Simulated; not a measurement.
**Preparing Th3N4 (R-3m) as a host crystal**

Aim: the runs on the perfect crystal Th3N4 (R-3m) that a defect calculation needs first.

Calculated with an electronic-structure code; plane-wave PAW DFT, r2SCAN; relaxation of the host's cell and atoms, in the first sound run; inputs show where later runs differ.

### 1. The starting structure

The structure is trigonal, space group R-3m (No. 166). The conventional cell has a = 3.875 Å, b = 3.875 Å, c = 27.461 Å, α = 90.00°, β = 90.00°, γ = 120.00°. Nearest to Th lie 6 N at 2.54 Å. Th has 7 N at 2.31 to 2.91 Å nearest. Nearest to N lie 4 Th at 2.31 to 2.46 Å. Nearest to N lie 6 Th at 2.54 to 2.91 Å. Farther neighbours and most contacts between anions are not listed.

Coordinates:

```xyz
7
Lattice="1.9377 1.1187 9.1537 -1.9377 1.1187 9.1537 0.0000 -2.2375 9.1537" Properties=species:S:1:pos:R:3 pbc="T T T"
Th    1.9377    1.1187    9.1537
Th    0.0000    0.0000    6.0942
Th    0.0000    0.0000   21.3670
N     0.0000    0.0000    3.6368
N     0.0000    0.0000   23.8243
N     0.0000    0.0000   10.3521
N     0.0000    0.0000   17.1091
```

### 2. Host cell relaxation

Lattice and positions are set free, within the symmetry that the program keeps.

cell/input.yaml

```yaml
crystal:
  lattice:
    - [1.9377212, 1.1187439, 9.1537148]
    - [-1.9377212, 1.1187439, 9.1537148]
    - [0.0, -2.2374877, 9.1537148]
  atoms:
    - { symbol: Th, position: [1.0, 0.0, 0.0] }
    - { symbol: Th, position: [0.22191913, 0.22191913, 0.22191913] }
    - { symbol: Th, position: [0.77808087, 0.77808087, 0.77808087] }
    - { symbol: "N", position: [0.13243618, 0.13243618, 0.13243618] }
    - { symbol: "N", position: [0.86756382, 0.86756382, 0.86756382] }
    - { symbol: "N", position: [0.37697175, 0.37697175, 0.37697175] }
    - { symbol: "N", position: [0.62302825, 0.62302825, 0.62302825] }
basis:
  ecutwfc: 500
  xc_grid: 2
hamiltonian:
  xc: r2scan
kpoints:
  mp_grid: { grid: [8, 8, 8] }
scf:
  occupations: { method: fixed }
  max_iter: 100
relax:
  f_tol: 0.005
  max_steps: 60
  cell: {}
output:
  forces: true
  stress: true
checkpoint:
  write: "../cell.run"
  compress: false
  write_wavefunctions: false
  write_every: 100000
```

Command:

```
$ dft run input.yaml --threads 4 --pin off --max-ram 7536MiB --backend cpu --events-out ev --progress --plain --runs-dir out
```

Numbers of over 12 decimals in the logs are rounded to 6 here.

What it wrote:

```text
[... repeated set-up lines and file paths are left out, and long positions are rounded to six places ...]
basis.fft_grid_basis auto: the FFT boxes are laid along the combinations [[1, 0, -1], [0, 1, -1], [0, 0, 1]] of the cell's own vectors, 3.875, 3.875 and 9.423 Å long. The dense box has 30×30×72 points. [...]
Engine: dft, aarch64-unknown-linux-gnu
Pseudopotentials: kind: paw
Pseudopotential: Th, paw, valence charge 12, recommended cutoff 500 eV (meta_gga), Th.paw
Pseudopotential: N, paw, valence charge 5, recommended cutoff 500 eV (meta_gga), N.paw
Functional definition: r2SCAN
  parameter k0 = 0.174
  parameter k1 = 0.065
  parameter a1 = 4.9479
  exchange = r2scan_x(k0 = k0, k1 = k1, a1 = a1)
  correlation = r2scan_c
Crystal: 7 atoms, lattice volume = 119.061 Å³
Basis set: ecut = 500 eV, 3033 PW (Γ), FFT grids on a1−a3, a2−a3, a3, exchange–correlation on 60×60×144 points (8 copies of the dense FFT grid, shifted against one another)
Bands: 35, of which v1, the nominal top of the filled ones, is band 28 counted from 1 (27 counted from 0)
Symmetry: 12 space group operations
Space group: R-3m (ITA 166), of the structure as read, at distance tolerance 4.9e-5 Å
k-points: 65 of 512
Non-local potential: Th, projectors of the file, l = 0: 3, l = 1: 2, l = 2: 2, l = 3: 3
Non-local potential: N, projectors of the file, l = 0: 2, l = 1: 2, l = 2: 1
PAW form: soft (Blöchl's): semilocal exchange-correlation on the pseudo side does not see the compensation charge
PAW frozen core: Th, regenerated for the run's functional (the file was generated under x = pbe(κ = 0.804, μ = 0.219515), c = pbe(β = 0.066725))
PAW frozen core: N, regenerated for the run's functional (the file was generated under x = pbe(κ = 0.804, μ = 0.219515), c = pbe(β = 0.066725))
PAW one-centre angular grid: Th, 974 points (default); XC on 160 Gauss nodes
PAW one-centre angular grid: N, 302 points (default); XC on 160 Gauss nodes
Initial density: superposition of atomic densities (neutral atoms: chi_scale 0, normalization atom), corrected by the library's trained network
Initial wavefunctions: pseudopotential atomic-orbital guess
Functional: x = r2scan, c = r2scan; τ floored in thin density (d = 2e-4 eV/Å³)
SCF iter   1: F=—  HF=-41285.616307 eV  |F-HF|=—  |Δ(HF+E_count)|=         —  Δρ=1.40e-2  dr2=3.77e-1  dr2_τ=4.11e-1  ethr=1.77e-3  ⟨swp⟩=4.1  Hψ=9267  notcnv=0  defer=279
preconditioner: auto → Resta (q_TF=auto, 2.406 Å⁻¹)  ε∞=4.7  [insulator: Δε(μ)=1.934 eV  Ē_g=12.496 eV  n_scr=30 (ndim 8)  ℏωp=24.1 eV  f_vac=0.000  ε∞_Penn≈4.7]
SCF iter   2: F=—  HF=-41285.792695 eV  |F-HF|=—  |Δ(HF+E_count)|=   1.76e-1  Δρ=6.52e-3  dr2=2.44e-2  dr2_τ=1.32e-2  ethr=6.73e-4  ⟨swp⟩=2.9  Hψ=4187  notcnv=0  defer=314
SCF iter   3: F=—  HF=-41285.793817 eV  |F-HF|=—  |Δ(HF+E_count)|=   1.12e-3  Δρ=3.07e-3  dr2=7.25e-3  dr2_τ=5.48e-4  ethr=4.36e-5  ⟨swp⟩=2.4  Hψ=3559  notcnv=0  defer=259
automatic band count: iteration 3 solves 34 bands in place of 35: the levels show a gap, and the empty bands left out lie too high to hold charge; the band table lists the bands solved (type scf.n_extra_bands for more)
SCF iter   4: F=—  HF=-41285.794228 eV  |F-HF|=—  |Δ(HF+E_count)|=   4.11e-4  Δρ=8.95e-4  dr2=8.73e-4  dr2_τ=1.67e-4  ethr=1.30e-5  ⟨swp⟩=3.6  Hψ=3845  notcnv=0  defer=259
SCF iter   5: F=—  HF=-41285.794189 eV  |F-HF|=—  |Δ(HF+E_count)|=   3.97e-5  Δρ=2.72e-4  dr2=9.54e-5  dr2_τ=1.68e-5  ethr=1.56e-6  ⟨swp⟩=2.0  Hψ=3297  notcnv=0  defer=259
SCF iter   6: F=—  HF=-41285.794195 eV  |F-HF|=—  |Δ(HF+E_count)|=   6.56e-6  Δρ=7.76e-5  dr2=8.88e-6  dr2_τ=4.33e-7  ethr=1.70e-7  ⟨swp⟩=2.0  Hψ=3071  notcnv=0  defer=250
SCF iter   7: F=—  HF=-41285.794197 eV  |F-HF|=—  |Δ(HF+E_count)|=   1.78e-6  Δρ=1.83e-5  dr2=5.09e-7  dr2_τ=3.27e-8  ethr=1.59e-8  ⟨swp⟩=2.2  Hψ=3397  notcnv=0  defer=253
SCF iter   8: F=-41285.794197 eV  HF=-41285.794197 eV  |F-HF|=2.29e-9  |Δ(HF+E_count)|=   4.25e-8  Δρ=3.16e-6  dr2=1.10e-8  dr2_τ=4.96e-10  ethr=1.79e-10  ⟨swp⟩=5.0  Hψ=8412  notcnv=0
SCF 1 converged in 8 iterations: F = -41285.794197 eV  dr2 = 1.10e-8
  greatest PAW one-centre occupation: 0.973 electrons in one spin orbital (limit 2), on the Th atom at site 2 (counted from 0), in its partial waves of l = 0
relax step   1: F+E_penalty+E_count = -41285.79419712 eV  Δ(F+E_penalty+E_count) = +0.000e0 eV  max|allowed force component| = 4.023e-2 eV/Å  Δτ_max = 0.0000 Å  P = -0.205 GPa  Ω = 119.061 Å³  (8 SCF iters, dr2 threshold 1.00e-7 eV, accepted)
[... the SCF cycles and remarks between the steps are left out from here to the last step ...]
relax step   2: F+E_penalty+E_count = -41285.79353585 eV  Δ(F+E_penalty+E_count) = +6.613e-4 eV  max|allowed force component| = 1.356e-1 eV/Å  Δτ_max = 0.0067 Å  P = +0.380 GPa  Ω = 118.860 Å³  energy of the carried Pulay correction = +7.950e-5 eV  (6 SCF iters, dr2 threshold 1.45e-7 eV, rejected (line search))
relax step   3: F+E_penalty+E_count = -41285.79438804 eV  Δ(F+E_penalty+E_count) = -1.909e-4 eV  max|allowed force component| = 5.947e-3 eV/Å  Δτ_max = 0.0013 Å  P = +0.046 GPa  Ω = 118.927 Å³  energy of the carried Pulay correction = +5.295e-5 eV  (9 SCF iters, accepted)
relax step   4: F+E_penalty+E_count = -41285.79438775 eV  Δ(F+E_penalty+E_count) = +2.813e-7 eV  max|allowed force component| = 4.697e-3 eV/Å  Δτ_max = 0.0008 Å  P = +0.051 GPa  Ω = 118.928 Å³  energy of the carried Pulay correction = +5.268e-5 eV  (5 SCF iters, dr2 threshold 7.25e-9 eV, rejected (line search))
relax step   5: F+E_penalty+E_count = -41285.79438572 eV  Δ(F+E_penalty+E_count) = +2.312e-6 eV  max|allowed force component| = 2.307e-3 eV/Å  Δτ_max = 0.0003 Å  P = +0.016 GPa  Ω = 118.955 Å³  energy of the carried Pulay correction = +4.222e-5 eV  (7 SCF iters, accepted)
Initial wavefunctions: pseudopotential atomic-orbital guess (no wavefunctions were taken with the density)
iter 1 solved again at ethr=2.23e-8 eV; its pass at ethr=3.10e-3 eV (dr2=1.25e-5 eV) is discarded
SCF iter   1: F=—  HF=-41285.794341 eV  |F-HF|=—  |Δ(HF+E_count)|=         —  Δρ=2.10e-6  dr2=5.70e-10  dr2_τ=2.02e-9  ethr=2.23e-8  ⟨swp⟩=4.1  Hψ=16901  notcnv=0  defer=324
eigensolver tolerance schedule: the retry pair's looser diagonalisation over-reported the residual by 21956.70 of it (diagonalisation noise at 0.19 of the residual, at the tolerance the schedule requests for it); [...]
SCF iter   2: F=—  HF=-41285.794341 eV  |F-HF|=—  |Δ(HF+E_count)|=   1.80e-7  Δρ=1.10e-6  dr2=2.44e-10  dr2_τ=3.07e-10  ethr=1.02e-12  ⟨swp⟩=4.0  Hψ=6572  notcnv=0  defer=306
SCF iter   3: F=-41285.794341 eV  HF=-41285.794341 eV  |F-HF|=9.46e-11  |Δ(HF+E_count)|=  4.95e-10  Δρ=4.42e-7  dr2=3.03e-11  dr2_τ=3.86e-11  ethr=1.00e-12  ⟨swp⟩=3.8  Hψ=9277  notcnv=0
SCF 6 converged in 3 iterations: F = -41285.794341 eV  dr2 = 3.03e-11
relax step   6: F+E_penalty+E_count = -41285.79434124 eV  Δ(F+E_penalty+E_count) = +4.449e-5 eV  max|allowed force component| = 2.310e-3 eV/Å  Δτ_max = 0.0000 Å  P = +0.016 GPa  Ω = 118.955 Å³  stress off target by 2.07e-2 GPa  SCF on the basis re-selected at this cell (its energy is not comparable with the rows above)  (3 SCF iters)
basis re-selected at this cell: Δ(F+E_penalty+E_count) = +4.449e-5 eV, ΔP = -0.000 GPa vs the last step (what re-selecting the basis moved, of the pressure what is left beyond the Pulay correction that the steps carried, after the strain that the cell walked [...]
SCF converged after 3 iterations
Free energy (F): -41285.794341 eV
Harris-Foulkes:  -41285.794341 eV  (|F-HF|=9.46e-11)
Internal energy: -41285.794341 eV  (E = F + TS)
E sigma→0 (E₀):  -41285.794341 eV
Fermi energy:    13.674149 eV
--- Per-component energies (eV) ---
  E_band       = 81.398121
  E_kinetic    = 1204.678703
  E_local      = -1622.051334  (includes V_loc(G=0)·N_el)
  E_nonlocal   = 650.714769
  E_hartree    = 466.699630
  E_xc         = -1362.401085
  E_vxc        = -931.039081  (∫ρ·V_xc dr)
  E_paw        = -36738.870029  (= ΣΔE_a)
  E_vpaw       = -203.549388  (= ΣTr[D̂ρ^β])
  E_aug_tail   = 0.000065  (compensation charges beyond the density's cutoff)
  E_vtau       = 49.245188  (kinetic-family band-sum trace: ∫τ·v_τ [+ j·A + Jᵃ·Aᵃ] dr)
  E_ewald      = -3884.890200
  E_core_change = 0.325139  (= ΣΔE_core)
  E_smearing   = -0.000000  (= −TS)
  E_closure    = 0.000000  (closes the sum)
  Σ components = -41285.794341   (vs F -41285.794341, Δ=0.00e0)
--- Forces (eV/Å), atoms counted from 1 ---
  atom   1  Th    -0.00000000    -0.00000000     0.00000000
  atom   2  Th     0.00000000    -0.00000000    -0.00122885
  atom   3  Th     0.00000000     0.00000000     0.00122885
  atom   4  N      0.00000000     0.00000000     0.00231035
  atom   5  N      0.00000000    -0.00000000    -0.00231035
  atom   6  N     -0.00000000    -0.00000000    -0.00143562
  atom   7  N      0.00000000     0.00000000     0.00143562
  max |Σ_I F_I| component: 4.63e-18 eV/Å
--- Stress (GPa, compression-positive) ---
        0.020744       0.000000      -0.000000
        0.000000       0.020744      -0.000000
       -0.000000      -0.000000       0.006450
  P = ⅓ Tr σ = 0.0160 GPa (0.160 kbar)
--- Relaxed structure (5 steps of the walk, 3 accepted, 1 SCFs on fresh bases) ---
  F+E_penalty+E_count = -41285.79434124 eV   max|allowed force component| = 2.310e-3 eV/Å   (the final SCF, on the basis selected at the relaxed cell)
  cell:  # Å, volume = 118.9546 Å³
    - [1.936737, 1.118176, 9.154803]
    - [-1.936737, 1.118176, 9.154803]
    - [0, -2.236352, 9.154803]
  atoms:
    - { symbol: Th, position: [1.0, 0.0, -1.1102230246251565e-16] }
    - { symbol: Th, position: [0.221862, 0.221862, 0.221862] }
    - { symbol: Th, position: [0.778138, 0.778138, 0.778138] }
    - { symbol: N, position: [0.132488, 0.132488, 0.132488] }
    - { symbol: N, position: [0.867512, 0.867512, 0.867512] }
    - { symbol: N, position: [0.376984, 0.376984, 0.376984] }
    - { symbol: N, position: [0.623016, 0.623016, 0.623016] }
```

Wall time 39 s (4 threads of Arm Neoverse V2, shared host); peak memory 0.71 GiB.

Little changed from the start: no atom moved by 0.005 Å and no cell edge by 0.1 %.

This step gave:

| Item | Value |
| --- | --- |
| pressure | 0.01598 GPa |

### 3. Primitive cell on a dense mesh

A dense mesh gives the host's converged energy, against which the supercell's sampling is tested.

This step: plane-wave PAW DFT, r2SCAN; single point of the host's primitive cell on a dense mesh.

dense/input.yaml

```yaml
crystal:
  lattice:
    - [1.9367374922, 1.1181759291, 9.1548027454]
    - [-1.9367374922, 1.1181759291, 9.1548027454]
    - [0.0, -2.2363518083, 9.1548027515]
  atoms:
    - { symbol: Th, position: [1.0, 0.0, 0.0] }
    - { symbol: Th, position: [0.2218620524, 0.2218620524, 0.2218620524] }
    - { symbol: Th, position: [0.7781379476, 0.7781379476, 0.7781379476] }
    - { symbol: "N", position: [0.1324876127, 0.1324876127, 0.1324876127] }
    - { symbol: "N", position: [0.8675123873, 0.8675123873, 0.8675123873] }
    - { symbol: "N", position: [0.3769838257, 0.3769838257, 0.3769838257] }
    - { symbol: "N", position: [0.6230161743, 0.6230161743, 0.6230161743] }
basis:
  ecutwfc: 500
  xc_grid: 2
hamiltonian:
  xc: r2scan
kpoints:
  mp_grid: { grid: [8, 8, 8] }
scf:
  occupations: { method: fermi_dirac, width: 0.01 }
  max_iter: 80
```

What it wrote:

```text
[...]
Crystal: 7 atoms, lattice volume = 118.955 Å³
Basis set: ecut = 500 eV, 3033 PW (Γ), FFT grids on a1−a3, a2−a3, a3, exchange–correlation on 60×60×144 points (8 copies of the dense FFT grid, shifted against one another)
Bands: 35, of which v1, the nominal top of the filled ones, is band 28 counted from 1 (27 counted from 0)
Symmetry: 12 space group operations
[...]
k-points: 65 of 512
[...]
SCF iter   1: F=—  HF=-41285.615778 eV  |F-HF|=—  |Δ(HF+E_count)|=         —  Δρ=1.40e-2  dr2=3.77e-1  dr2_τ=4.12e-1  ethr=1.77e-3  ⟨swp⟩=6.5  Hψ=10757  notcnv=0  defer=2
[...]
SCF iter   8: F=-41285.794341 eV  HF=-41285.794341 eV  |F-HF|=2.04e-9  |Δ(HF+E_count)|=   4.12e-8  Δρ=3.27e-6  dr2=1.19e-8  dr2_τ=5.13e-10  ethr=2.12e-10  ⟨swp⟩=3.0  Hψ=5337  notcnv=0
SCF 1 converged in 8 iterations: F = -41285.794341 eV  dr2 = 1.19e-8
[...]
SCF converged after 8 iterations
Free energy (F): -41285.794341 eV
[...]
Internal energy: -41285.794341 eV  (E = F + TS)
E sigma→0 (E₀):  -41285.794341 eV
Fermi energy:    14.603050 eV
[...]
```

Run time: 6.7 s. Hardware: 4 threads; peak memory 0.68 GiB; 26 s of CPU time.

### 4. Self-consistent run

This step: plane-wave PAW DFT, r2SCAN; single point of the defect-free supercell, a test of its k-points.

System of this step: Th3N4 (R-3m). The cell holds 42 atoms: 18 Th and 24 N. Its edges and angles: a = 7.747 Å, b = 11.620 Å, c = 9.424 Å, α = 78.1°, β = 78.1°, γ = 60.0°.

pristine.sampling/input.yaml

```yaml
crystal:
  lattice:
    - [-3.8734749844, 6.7090554749, -1.22e-08]
    - [-11.6204249533, 0.0, 0.0]
    - [-1.9367374922, 1.1181759291, 9.1548027454]
  atoms:
    - { symbol: Th, position: [0.0, 0.0, 0.0] }
    - { symbol: Th, position: [0.3890689738, 0.2593793159, 0.6655861573] }
    - { symbol: Th, position: [0.1109310262, 0.0739540175, 0.3344138427] }
    - { symbol: "N", position: [0.4337561936, 0.2891707958, 0.397462838] }
    - { symbol: "N", position: [0.0662438064, 0.0441625376, 0.602537162] }
    - { symbol: "N", position: [0.3115080872, 0.2076720581, 0.1309514772] }
    - { symbol: "N", position: [0.1884919128, 0.1256612752, 0.8690485228] }
    - { symbol: Th, position: [0.0, 0.3333333333, 0.0] }
    - { symbol: Th, position: [0.3890689738, 0.5927126492, 0.6655861573] }
    - { symbol: Th, position: [0.1109310262, 0.4072873508, 0.3344138427] }
    - { symbol: "N", position: [0.4337561936, 0.6225041291, 0.397462838] }
    - { symbol: "N", position: [0.0662438064, 0.3774958709, 0.602537162] }
    - { symbol: "N", position: [0.3115080872, 0.5410053914, 0.1309514772] }
    - { symbol: "N", position: [0.1884919128, 0.4589946086, 0.8690485228] }
    - { symbol: Th, position: [0.0, 0.6666666667, 0.0] }
    - { symbol: Th, position: [0.3890689738, 0.9260459825, 0.6655861573] }
    - { symbol: Th, position: [0.1109310262, 0.7406206841, 0.3344138427] }
    - { symbol: "N", position: [0.4337561936, 0.9558374624, 0.397462838] }
    - { symbol: "N", position: [0.0662438064, 0.7108292042, 0.602537162] }
    - { symbol: "N", position: [0.3115080872, 0.8743387248, 0.1309514772] }
    - { symbol: "N", position: [0.1884919128, 0.7923279419, 0.8690485228] }
    - { symbol: Th, position: [0.5, 0.0, 0.0] }
    - { symbol: Th, position: [0.8890689738, 0.2593793159, 0.6655861573] }
    - { symbol: Th, position: [0.6109310262, 0.0739540175, 0.3344138427] }
    - { symbol: "N", position: [0.9337561936, 0.2891707958, 0.397462838] }
    - { symbol: "N", position: [0.5662438064, 0.0441625376, 0.602537162] }
    - { symbol: "N", position: [0.8115080872, 0.2076720581, 0.1309514772] }
    - { symbol: "N", position: [0.6884919128, 0.1256612752, 0.8690485228] }
    - { symbol: Th, position: [0.5, 0.3333333333, 0.0] }
    - { symbol: Th, position: [0.8890689738, 0.5927126492, 0.6655861573] }
    - { symbol: Th, position: [0.6109310262, 0.4072873508, 0.3344138427] }
    - { symbol: "N", position: [0.9337561936, 0.6225041291, 0.397462838] }
    - { symbol: "N", position: [0.5662438064, 0.3774958709, 0.602537162] }
    - { symbol: "N", position: [0.8115080872, 0.5410053914, 0.1309514772] }
    - { symbol: "N", position: [0.6884919128, 0.4589946086, 0.8690485228] }
    - { symbol: Th, position: [0.5, 0.6666666667, 0.0] }
    - { symbol: Th, position: [0.8890689738, 0.9260459825, 0.6655861573] }
    - { symbol: Th, position: [0.6109310262, 0.7406206841, 0.3344138427] }
    - { symbol: "N", position: [0.9337561936, 0.9558374624, 0.397462838] }
    - { symbol: "N", position: [0.5662438064, 0.7108292042, 0.602537162] }
    - { symbol: "N", position: [0.8115080872, 0.8743387248, 0.1309514772] }
    - { symbol: "N", position: [0.6884919128, 0.7923279419, 0.8690485228] }
basis:
  ecutwfc: 500
  xc_grid: 2
hamiltonian:
  xc: r2scan
kpoints:
  mp_grid: { grid: [1, 1, 1], shift: [0.25, 0.25, 0.25] }
scf:
  occupations: { method: fermi_dirac, width: 0.01 }
  max_iter: 80
```

What it wrote:

```text
[...]
Crystal: 42 atoms, lattice volume = 713.727 Å³
Basis set: ecut = 500 eV, 18153 PW (Γ), exchange–correlation on 120×180×144 points (8 copies of the dense FFT grid, shifted against one another)
Bands: 210, of which v1, the nominal top of the filled ones, is band 168 counted from 1 (167 counted from 0)
Symmetry: 12 space group operations
[...]
k-points: 1
[...]
SCF iter   1: F=—  HF=-247713.811078 eV  |F-HF|=—  |Δ(HF+E_count)|=         —  Δρ=1.39e-2  dr2=2.24e0  dr2_τ=2.46e0  ethr=1.77e-3  ⟨swp⟩=5.0  Hψ=874  notcnv=0  defer=22
[...]
SCF iter   8: F=-247714.883749 eV  HF=-247714.883749 eV  |F-HF|=2.71e-9  |Δ(HF+E_count)|=   2.98e-7  Δρ=3.93e-6  dr2=1.07e-7  dr2_τ=3.36e-9  ethr=2.12e-10  ⟨swp⟩=3.0  Hψ=488  notcnv=0
SCF 1 converged in 8 iterations: F = -247714.883749 eV  dr2 = 1.07e-7
[...]
SCF converged after 8 iterations
Free energy (F): -247714.883749 eV
[...]
Internal energy: -247714.883749 eV  (E = F + TS)
E sigma→0 (E₀):  -247714.883749 eV
Fermi energy:    14.651518 eV
[...]
```

It took 5.3 s on 4 threads; peak memory 1.7 GiB.

This step gave:

* energy over dense mesh: -0.002802 eV/atom

[end of part 1 of 3]

[Logs are printed without paths, hosts, clocks, repeated set-up lines and the standing remarks that a program may print on its own settings, such as how far it seeks lower states.]

[Hosts, paths, dates, database ids (printed as entryN), source tags and the programs' standing remarks are cut or masked in the printed files.]

[Runs of the host that timed out are not shown.]

[For some hosts the program warned that the k-mesh of the response run may be too coarse for force constants and the static dielectric constant; such warnings are not always shown.]
